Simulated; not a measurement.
# V_C-Si_C in C (Fd-3m), charge −2, part 2 of 2

Aim: the structure, spin and electronic states of V_C-Si_C in C (Fd-3m) with charge −2. The model is a cell of 128 host atoms with 1 site emptied and Si put on another atom's site.

Plane-wave PAW DFT, PBEsol; relaxation and single points of a defect supercell at fixed charge in a uniform background.

So far. Step 2 (Relaxing the atoms, PBEsol): Among the atoms that came to bonding distance: C78–Si54 1.98 Å (from 2.51); C84–Si54 1.98 Å (from 2.51); C85–Si54 1.95 Å (from 2.51).

### Step 3. Single point on the relaxed structure

Level of this step: plane-wave PAW DFT, PBEsol; single point of a charged defect supercell on the structure relaxed with PBEsol; PAW set soft_1.

Defect states can disperse in a cell of this size, so the energy is taken again at a 2×2×2 shifted mesh, on the relaxed structure. This run also reports how far each state near the gap is spread, and the spin density at the nuclei.

The sampling is now a 2×2×2 shifted mesh.

File qm2_M2.point/input.yaml:

```yaml
crystal:
  checkpoint: "../qm2_M2.relax.run"
  host: checkpoint
total_charge: -2
basis:
  ecutwfc: 420
  xc_grid: 2
hamiltonian:
  xc: pbesol
  pseudopotentials: { kind: paw, paw: { folder: soft_1 }, xc_functional: pbe }
kpoints:
  mp_grid: { grid: [2, 2, 2], shift: [0.5, 0.5, 0.5] }
magnetization:
  spin_polarized: true
  initial_magnetization: 2
  spin_locking: { lock_magnetization: hard }
scf:
  occupations: { method: fermi_dirac, width: 0.01 }
  max_iter: 80
output:
  forces: true
  eigenvalues: true
  charged_corrections:
    epsilon: 5.87
    static_epsilon: 5.87
    defect_position: [0.40625, 0.53125, 0.53125]
  eigenstates: { localisation: true }
  populations: true
  efg: {}
checkpoint:
  read: "../qm2_M2.relax.run"
  write: "../qm2_M2.point.run"
  compress: false
  write_wavefunctions: false
  write_every: 100000
```

On the command line:

```bash
$ dft run input.yaml --threads 4 --pin off --max-ram 15073MiB --backend cpu --events-out ev --progress --plain --runs-dir out
```

Numbers of over 12 decimals in the logs are rounded to 6 here.

The program printed:

```text
[...]
crystal.checkpoint: the structure is that of <dir>, a `relax` run, at its step 9: its result, under pbesol at a charge of -2 e; 127 atoms read, 0 with a starting moment; crystal.structure_sha256 for this input is
[...]
Crystal: 127 atoms, lattice volume = 718.100 Å³
Basis set: ecut = 420 eV, 14163 PW (Γ), exchange–correlation on 144×144×144 points (8 copies of the dense FFT grid, shifted against one another)
Bands: 383, of which v1, the nominal top of the filled ones, is band 255 counted from 1 (254 counted from 0)
Symmetry: 1 space group operations
[...]
k-points: 4 of 8 (time reversal used)
[...]
Stability of the state it starts from, as read at its close in the collinear treatment: not read negative (Ritz values of 1 − χ₀K, real part plus size of imaginary part, from 1.1 to 1.8, by its mixing steps under no symmetry); [...]
Starting moments: Σ|m| = 2 μB on 127 of 127 sites; this step starts from the density that it was given
[...]
iter 1 solved again at ethr=3.87e-5 eV; its pass at ethr=3.10e-3 eV (dr2=1.98e-1 eV) is discarded
SCF iter   1: F=—  HF=-31664.177316 eV  |F-HF|=—  |Δ(HF+E_count)|=         —  Δρ=3.70e-3 (↑1.81e-3 ↓3.70e-3)  dr2=1.95e-1  dr2_m=2.41e-2  M=2.000 μB ∫|m|=2.013 μB  β_m=0.30  ethr=3.87e-5  ⟨swp⟩=8.5  Hψ=22362  notcnv=0  defer=1
[...]
spin=Collinear: Kerker preconditioning applied to the charge; magnetization (m = ρ↑ − ρ↓) channel mixes plain (no charge-response kernel on spin).
SCF iter   2: F=—  HF=-31664.163902 eV  |F-HF|=—  |Δ(HF+E_count)|=   1.34e-2  Δρ=2.36e-3 (↑1.38e-3 ↓2.36e-3)  dr2=9.18e-2  dr2_m=1.10e-2  M=2.000 μB ∫|m|=2.011 μB  β_m=0.58  ethr=3.82e-5  ⟨swp⟩=2.0  Hψ=3656  notcnv=0  defer=37
[...]
SCF iter  10: F=-31664.148960 eV  HF=-31664.148960 eV  |F-HF|=1.10e-8  |Δ(HF+E_count)|=   1.09e-8  Δρ=4.27e-7 (↑3.22e-7 ↓4.27e-7)  dr2=1.29e-8  dr2_m=1.15e-10  M=2.000 μB ∫|m|=2.008 μB  ethr=1.33e-11  ⟨swp⟩=3.2  Hψ=5624  notcnv=0
SCF 1 converged in 10 iterations: F = -31664.148960 eV  dr2 = 1.29e-8
[...]
SCF converged after 10 iterations
[...]
Magnetization: 2.0000 μB (256.0000 up, 254.0000 down)
Absolute magnetization: 2.0094 μB (∫|ρ↑−ρ↓|, with the PAW one-centre terms)
[...]
Per-site moments (μB) at R_I (Å): [(0.00368572, 0.634004), (0.00354595, 0.634034), (0.00352642, 0.634034), [... 124 left out ...]
Free energy (F): -31664.148960 eV
[...]
Internal energy: -31664.143926 eV  (E = F + TS)
E sigma→0 (E₀):  -31664.146443 eV
Entropy (-TS):   -0.005035 eV (-0.040 meV/atom)
Fermi energy:    16.094114 (↑ 17.850265, ↓ 14.269955) eV
[...]
--- Forces (eV/Å), atoms counted from 1 ---
  atom   1  C      0.00405464     0.03337387     0.01081514
  atom   2  C     -0.15945506     0.08172556     0.08467951
  [... 45 atoms left out ...]
  atom  48  C      0.09076003    -0.01094444     0.03760591
  [... 4 atoms left out ...]
  atom  53  C      0.02677605    -0.22024044    -0.22639962
  atom  54  Si    -0.01378446    -0.00321542    -0.01240380
  atom  55  C     -0.35958111    -0.11635412    -0.01197000
  [... 5 atoms left out ...]
  atom  61  C     -0.36497310    -0.00575190    -0.10285382
  [... 15 atoms left out ...]
  atom  77  C      0.01137572    -0.06488289    -0.00648449
  atom  78  C      0.35802185    -0.00330669     0.10322957
  atom  79  C     -0.10973646    -0.03333110     0.01077202
  [... 4 atoms left out ...]
  atom  84  C      0.34581282     0.12488851     0.01282570
  atom  85  C     -0.02553110     0.22645128     0.23700171
  [... 42 atoms left out ...]
  max |Σ_I F_I| component: 4.57e-7 eV/Å
--- PAW observables at the nuclei: V_zz in 10²¹ V/m², potentials from the cell's mean, atoms counted from 1 ---
  [... 94 lines on atoms farther from the defect left out ...]
  atom  48  C  V_zz =    +0.402475   η = 0.8853   by run symmetry: allowed
            electrostatic potential = -419.449938 V   contact ρ = 860.125607 e/Å³   contact ρ_s (e/Å³): all electrons +0.052822, valence +0.061609
  [... 8 lines on atoms farther from the defect left out ...]
  atom  53  C  V_zz =    -2.849804   η = 0.1445   by run symmetry: allowed
[...]
atom  54  Si V_zz =    +1.458900   η = 0.5527   by run symmetry: allowed
[...]
atom  55  C  V_zz =    -2.434056   η = 0.1256   by run symmetry: allowed
[...]
atom  61  C  V_zz =    -2.426039   η = 0.1246   by run symmetry: allowed
[...]
atom  77  C  V_zz =    -0.459734   η = 0.9262   by run symmetry: allowed
[...]
atom  78  C  V_zz =    -2.423093   η = 0.1240   by run symmetry: allowed
[...]
atom  79  C  V_zz =    +0.400884   η = 0.8823   by run symmetry: allowed
[...]
atom  84  C  V_zz =    -2.434873   η = 0.1274   by run symmetry: allowed
[...]
atom  85  C  V_zz =    -2.852690   η = 0.1450   by run symmetry: allowed
[...]
--- Charged-cell corrections in eV (Makov–Payne, q = -2.000 e, ε = 5.870) ---
[...]
E_corr1          = +1.582420  (monopole, q²α_M/2εL)
[...]
--- Band table (eV; the first three rows and the last of 8) ---
[...]
[... further k-points left out ...]
--- Löwdin populations: 127 sites ---
  site symbol       q [e]    m [muB]
     0      C      3.9997     0.0091
     1      C      3.9995     0.0083
  [... 45 atoms left out ...]
    47      C      3.9910     0.0096
  [... 4 atoms left out ...]
    52      C      4.2359     0.0874
    53     Si      3.1278    -0.0172
    54      C      4.2150     0.1395
  [... 5 atoms left out ...]
    60      C      4.2146     0.1408
  [... 15 atoms left out ...]
    76      C      3.9912     0.0073
    77      C      4.2145     0.1410
    78      C      3.9911     0.0095
  [... 4 atoms left out ...]
    83      C      4.2151     0.1394
    84      C      4.2360     0.0871
  [... 42 atoms left out ...]
  spilling = 0.003558 (of n_electrons = 510.000000)
```

Elapsed: 4.7 min, on 4 threads of Arm Neoverse V2, shared host; peak memory 5.5 GiB.

The column dr2 measures how far the density is from self-consistency, as an energy; F and HF (Harris–Foulkes) agree once it is small.

Under PBEsol at a 2×2×2 shifted mesh the largest force component on this structure is 0.36 eV/Å, so it isn't at rest in these settings.

From eigenstates.tsv, first k-point; energies on the run's zero. The participation number counts the atoms that a state is spread over, of 127; bands count from 0.

| spin | band | energy (eV) | occupation | participation | largest share on | share |
| --- | --- | --- | --- | --- | --- | --- |
| down | 248 | 12.374 | 1.00 | 82.2 | Si54 | 0.03 |
| down | 249 | 12.738 | 1.00 | 51.7 | Si54 | 0.07 |
| down | 250 | 12.773 | 1.00 | 38.1 | Si54 | 0.07 |
| down | 251 | 12.978 | 1.00 | 67.7 | Si54 | 0.05 |
| down | 252 | 13.123 | 1.00 | 121.7 | C77 | 0.01 |
| down | 253 | 14.208 | 1.00 | 13.6 | C53 | 0.17 |
| down | 254 | 14.607 | 0.00 | 14.7 | C78 | 0.12 |
| down | 255 | 17.952 | 0.00 | 119.2 | C126 | 0.01 |
| down | 256 | 18.041 | 0.00 | 120.1 | C104 | 0.01 |
| down | 257 | 18.048 | 0.00 | 115.8 | C43 | 0.01 |
| down | 258 | 18.070 | 0.00 | 118.9 | C75 | 0.01 |
| up | 249 | 12.633 | 1.00 | 29.3 | Si54 | 0.09 |
| up | 250 | 12.667 | 1.00 | 65.5 | C85 | 0.05 |
| up | 251 | 12.901 | 1.00 | 91.1 | Si54 | 0.03 |
| up | 252 | 13.102 | 1.00 | 121.4 | C53 | 0.01 |
| up | 253 | 14.018 | 1.00 | 14.5 | C53 | 0.16 |
| up | 254 | 14.360 | 1.00 | 16.4 | C78 | 0.12 |
| up | 255 | 17.926 | 0.00 | 119.4 | C126 | 0.01 |
| up | 256 | 18.011 | 0.00 | 119.8 | C8 | 0.01 |
| up | 257 | 18.019 | 0.00 | 116.2 | C43 | 0.01 |
| up | 258 | 18.040 | 0.00 | 119.0 | C75 | 0.01 |
| up | 259 | 18.059 | 0.00 | 114.7 | C95 | 0.01 |

Valence electrons by atom (Löwdin), nearest atoms first, with the excess over far atoms of the same element, which can also hold differences between inequivalent host sites (the log counts sites from 0):

| atom | distance from the centre (Å) | electrons | excess |
| --- | --- | --- | --- |
| Si54 | 0.01 | 3.128 | - |
| C53 | 1.95 | 4.236 | 0.236 |
| C85 | 1.95 | 4.236 | 0.236 |
| C78 | 1.97 | 4.214 | 0.215 |
| C84 | 1.98 | 4.215 | 0.216 |
| C55 | 1.98 | 4.215 | 0.216 |
| C61 | 1.99 | 4.215 | 0.215 |
| C79 | 2.66 | 3.991 | -0.008 |

The largest moments in the atoms' spheres: C78 0.06, C61 0.06, C55 0.06, C84 0.06, C53 0.04, C85 0.04 μB.

Contact couplings A = (2/3) μ0 ge μB gN μN ρs / (2S h), for each element's most abundant magnetic isotope:

| atom | isotope | distance from the centre (Å) | contact spin density (e/Å³) | A (MHz) |
| --- | --- | --- | --- | --- |
| C78 | 13C | 1.97 | 0.294 | 24.5 |
| C61 | 13C | 1.99 | 0.294 | 24.4 |
| C84 | 13C | 1.98 | 0.291 | 24.3 |
| C55 | 13C | 1.98 | 0.291 | 24.3 |
| C53 | 13C | 1.95 | 0.233 | 19.4 |
| C85 | 13C | 1.95 | 0.233 | 19.4 |
| Si54 | 29Si | 0.01 | -0.215 | 14.1 |
| C104 | 13C | 5.94 | 0.129 | 10.8 |
| C98 | 13C | 5.94 | 0.129 | 10.8 |
| C26 | 13C | 5.94 | 0.129 | 10.7 |

From the caveats of place-levels on the PBEsol run of this state at a 2×2×2 shifted mesh, each cut to its opening words:

- charge −2 (2 μB): it parts from the run at its places by a charge that spreads by about 2.3 Å along one vector (1.4 Å or more is wide), by its potential at epsilon 5.87, taken [...]
- charge −2 (2 μB): its moments are held at its close (magnetization.spin_locking), by a field of 1.756 eV a Bohr magneton, and its energy and levels are of the state that this [...]

### Step 4. Outcome

```json
{"charge": "−2", "total moment": "2.00 μB, locked in the input", "energy over the lowest state of this charge, uncorrected": "3.34 eV", "energy gained in the first finished relaxation of this state as set up": "13.54 eV, from the randomly displaced start", "largest displacement from the ideal sites": "0.76 Å", "atoms nearest to the centre": "Si 0.01, C 1.95, C 1.95, C 1.97, C 1.98, C 1.98, C 1.99 Å", "correction by place-levels, image charge and alignment (PBEsol)": "1.31 eV", "states at the filling edge": "filled in part"}
```

**Reading.** At charge −2 the cell relaxes by 13.54 eV from its start (a figure that depends in part on that start) in its first finished relaxation; after the last one (PBEsol) atoms stand up to 0.76 Å from the ideal sites. place-levels (PBEsol) holds charge −2 at 0 μB (lowest) and 2 μB (3.13 eV over the lowest), and puts (−1/−2) at 2.08 eV above the valence top, with a gap of 4.02 eV. Another run of this charge, with another spin or start, lies 3.34 eV lower under PBEsol at a 2×2×2 shifted mesh, so this is not the ground state. The energy fell by 13.539 eV from the randomly displaced start; against the sites as typed, Si54 ends farthest off, by 0.76 Å, once the mean shift is taken out. Under PBEsol at a 2×2×2 shifted mesh, some levels at the filling edge are filled in part, under a smearing of 0.01 eV. What this leaves open: PBEsol makes the gap too small and tends to spread out bound carriers; force components of up to 0.36 eV/Å remain in a run at the final settings.

[Logs are printed without paths, hosts, clocks, repeated set-up lines and the standing remarks that a program may print on its own settings, such as how far it seeks lower states.]

[Hosts, paths, dates, database ids (printed as entryN), source tags and the programs' standing remarks are cut or masked in the printed files.]

[A defect's name tells the site on which it was built; relaxed atoms can leave that site.]

[For some hosts the program warned that the k-mesh of the response run may be too coarse for force constants and the static dielectric constant; such warnings are not shown here.]
